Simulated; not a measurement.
**Predicting a coupling of Li2CuO2 from a short series in U**

How does one exchange coupling of Li2CuO2 follow the Hubbard U? One row of the series is withheld as a test of the fit.

Program: an electronic-structure code. Level of theory: PBEsol with U = 6 eV on Cu d; plane-wave spin-polarised DFT, collinear, PAW, exchange couplings from one run's states; PAW set soft_1. Results are calculated unless marked as measured.

In doubt: couplings from runs with rigid moments are approximate, which bears on exchange couplings and what follows from them.

### 1. Starting point

It takes space group C2/m (No. 12, monoclinic). Conventional cell: a = 6.503 Å, b = 2.869 Å, c = 5.295 Å, α = 90.00°, β = 103.22°, γ = 90.00°. Nearest to Li lie 4 O at 1.98 to 2.02 Å. Nearest to Cu lie 4 O at 1.99 Å. Nearest to O lie 4 Li at 1.98 to 2.02 Å and 2 Cu at 1.99 Å. Farther neighbours and most contacts between anions are not listed.

Coordinates:

```cif
data_structure
_symmetry_space_group_name_H-M 'P 1'
_symmetry_Int_Tables_number 1
_cell_length_a 3.5539
_cell_length_b 3.5539
_cell_length_c 10.5894
_cell_angle_alpha 102.075
_cell_angle_beta 102.075
_cell_angle_gamma 47.610
_cell_volume 96.16
loop_
_atom_site_label
_atom_site_type_symbol
_atom_site_fract_x
_atom_site_fract_y
_atom_site_fract_z
_atom_site_occupancy
Li1 Li 0.17201 0.17201 0.32331 1
Li2 Li 0.17201 0.17201 0.82331 1
Li3 Li 0.82799 0.82799 0.17669 1
Li4 Li 0.82799 0.82799 0.67669 1
Cu5 Cu 0.50000 0.50000 0.00000 1
Cu6 Cu 0.50000 0.50000 0.50000 1
O7 O 0.10545 0.10545 0.12842 1
O8 O 0.10545 0.10545 0.62841 1
O9 O 0.89455 0.89455 0.37158 1
O10 O 0.89455 0.89455 0.87159 1
```

### 2. The reference run

Contents of input.yaml:

```yaml
crystal:
  lattice:
    - [3.251525, -1.434435, 0.0]
    - [3.251525, 1.434435, 0.0]
    - [-2.421142, 0.0, 10.308908]
  atoms:
    - { symbol: Li, position: [0.172008, 0.172008, 0.323308] }
    - { symbol: Li, position: [0.172008, 0.172008, 0.823308] }
    - { symbol: Li, position: [0.827992, 0.827992, 0.176692] }
    - { symbol: Li, position: [0.827992, 0.827992, 0.676692] }
    - { symbol: Cu, position: [0.5, 0.5, 0.0], spin: 0.6 }
    - { symbol: Cu, position: [0.5, 0.5, 0.5], spin: -0.6 }
    - { symbol: O, position: [0.105455, 0.105455, 0.128415] }
    - { symbol: O, position: [0.105455, 0.105455, 0.628415] }
    - { symbol: O, position: [0.894545, 0.894545, 0.371585] }
    - { symbol: O, position: [0.894545, 0.894545, 0.871585] }
magnetization:
  spin_polarized: true
kpoints:
  mp_grid: { grid: [10, 10, 3] }
  band_path:
    path:
      - [0.0, 0.0, 0.0]
      - [-0.3013387637, 0.3013387637, 0.0]
      - [-0.6986612363, -0.3013387637, 0.0]
      - [-0.5, -0.5, 0.0]
      - [0.0, 0.0, 0.0]
      - [-0.5, -0.5, 0.5]
      - [-0.7058696481, -0.2941303519, 0.5]
    npoints: 11
hamiltonian:
  xc: pbesol
  hubbard:
    sites: [{ species: Cu, l: d, u_eff: 6.0, starting_ns: occupation_matrices }]
  pseudopotentials: { kind: paw, paw: { folder: soft_1 }, xc_functional: pbe }
scf:
  occupations: { method: fermi_dirac, width: 0.05 }
  lower_state_search: "off"
output:
  write_bands: true
  eigenstates:
    nscf_kmesh: { grid: [10, 10, 3] }
    top_band: c74
    exchange_couplings: { magnetic: [{ species: Cu }], moments: rigid }
checkpoint:
  read: ground.run
```

On the command line:

```console
$ dft run input.yaml --threads 4 --pin off --max-ram 8192MiB --backend cpu --events-out ev --progress --plain --runs-dir out
```

Numbers of over 12 decimals in the logs are rounded to 6 here.

What it wrote:

```text
[...]
k-point 0 ↑: bands = [... 33 lower, 4.9692, 5.1128, 5.1934, 6.3301, 8.0724, 9.0845, 10.2675, 11.9204, ... 7 higher]
  k-point 1 ↑: bands = [... 33 lower, 4.8545, 5.1034, 5.1364, 6.3342, 8.0711, 9.3460, 9.9296, 12.2870, ... 7 higher]
  k-point 2 ↑: bands = [... 33 lower, 4.8734, 4.9278, 5.1327, 6.0354, 7.8294, 9.4847, 10.4056, 12.1219, ... 7 higher]
  k-point 85 ↓: bands = [... 33 lower, 4.5738, 4.8786, 4.9060, 6.2281, 7.9998, 10.5547, 10.9639, 12.4065, ... 7 higher]
Occupation matrices written to <dir>
[key lines of the parts left out:]
SCF converged after 22 iterations
Magnetization: 0.0000 μB (37.0000 up, 37.0000 down)
Free energy (F): -16234.443280 eV
Fermi energy:    6.852832 eV
```

The job ended after 55 s (4 threads of Arm Neoverse V2, shared host; peak memory 1.5 GiB; 3.6 min of CPU time).

The state is antiferromagnetic, the couplings are taken by the formula for rigid moments, and E = −Σ J_ij e_i·e_j over ordered pairs of unit vectors. The series follows the Cu–Cu pairs at 5.74 Å that are the strongest in this run. The other runs read the same saved state with another U_eff and converge it again.

### 3. The series

| U (eV) | J (meV) | mean-field temperature (K) | largest moment (μB) | cheapest rotation on the mesh | gap |
| --- | --- | --- | --- | --- | --- |
| 0 | -5.28 | 96.1 | 0.54 | negative | open |
| 3 | -3.943 | 74.9 | 0.56 | negative | open |
| 4.5 | ? | ? | ? | ? | ? |
| 6 | -3.276 | 63.0 | 0.57 | negative | open |
| 7.5 | -3.023 | 58.3 | 0.58 | negative | open |
| 9 | -2.778 | 53.6 | 0.59 | negative | open |

The cheapest rotation is the lowest energy of a small turn of the moments; a negative one marks a state that is not the lowest by its couplings. Wanted: J at U = 4.5 eV.

### 4. The fit

As a first guess: antiferromagnetic exchange by virtual hops, direct or through an anion, goes as t²/(U + Δ) in its simplest form, with a hopping t and an offset Δ that U does not change. Then 1/|J| is a straight line in U: 1/|J| = a + b U.

| x = U | y = 1/\|J\| | x − x̄ | y − ȳ | fit |
| --- | --- | --- | --- | --- |
| 0 | 0.1894 | -5.1 | -0.0984 | 0.1926 |
| 3 | 0.2536 | -2.10 | -0.0342 | 0.2486 |
| 6 | 0.3053 | 0.900 | 0.0174 | 0.3046 |
| 7.5 | 0.3308 | 2.40 | 0.0430 | 0.3326 |
| 9 | 0.3600 | 3.90 | 0.0722 | 0.3606 |

With x̄ = 5.1 and ȳ = 0.2878, least squares gives b = Σ(x − x̄)(y − ȳ)/Σ(x − x̄)² = 0.01866 and a = ȳ − b x̄ = 0.1926. At x = 4.5 the line gives y = 0.2766, so J = -3.62 meV.

### 5. Results

| Item | Value |
| --- | --- |
| J predicted by the fit | -3.62 meV |
| J of the withheld run | -3.57 meV |
| mean-field temperature of the withheld run | 68.3 K |
| largest moment of the withheld run | 0.568 μB |
| its cheapest rotation and gap | negative, open |

**Reading.** The fit predicts -3.62 meV, and the withheld run gave -3.57 meV: a miss of 1.3 %. The line holds the rows used within 3 % of J. The ratio a/b = 10 eV is the offset Δ of this form, an effective number. In 6 of the 6 runs the program gave no Tyablikov temperature (state not lowest). In every row the state is not the lowest by its own couplings, so another order may lie lower. Where the cheapest rotation is negative the state is not the lowest by its own couplings, or nearly so, and the mean-field temperature can be that of another order; the fit is made on J alone. At constrained moments the reference run gives -3.61 meV for these pairs.

**Limits.** Couplings at rigid moments can miss size and sign. Temperatures are mean-field values for classical spins, which lie above the model's own transition. Against total energies, these couplings put the other orders at 1.4 meV («antiferro q=(1/2,1/2,0) +−», self-consistent 0.69), 6.8 meV («ferro +», self-consistent 6.8), -1.5 meV («antiferro q=(0,1/2,1/2) +−», self-consistent 17) and -0.19 meV («antiferro q=(0,1/2,0) +−», self-consistent 19) a magnetic atom above «antiferro q=(0,0,1/2) +−» (free energies at a smearing of 0.05 eV; pairs out to 11.5 Å, the last 1 Å of which moves the sums by up to 0.045 meV; q in fractions of the reciprocal vectors of the smallest cell). The cell is a computed entry of a database, at its computed volume; whether it is the phase that this substance takes at low temperature was not checked, so the results belong to this structure alone. The program's own search for lower states was off in the run that this rests on.

[Logs and program files are shortened in this print: banners, set-up blocks, solver, clock and traceback lines can be left out without a mark of their own.]

[Logs are printed without paths, hosts, clocks, repeated set-up lines and the standing remarks that a program may print on its own settings, such as how far it seeks lower states.]

[Hosts, paths, dates, database ids (printed as entryN), source tags and the programs' standing remarks are cut or masked in the printed files.]

[Where a cell is said to come from a database of computed structures, the database is the Materials Project.]
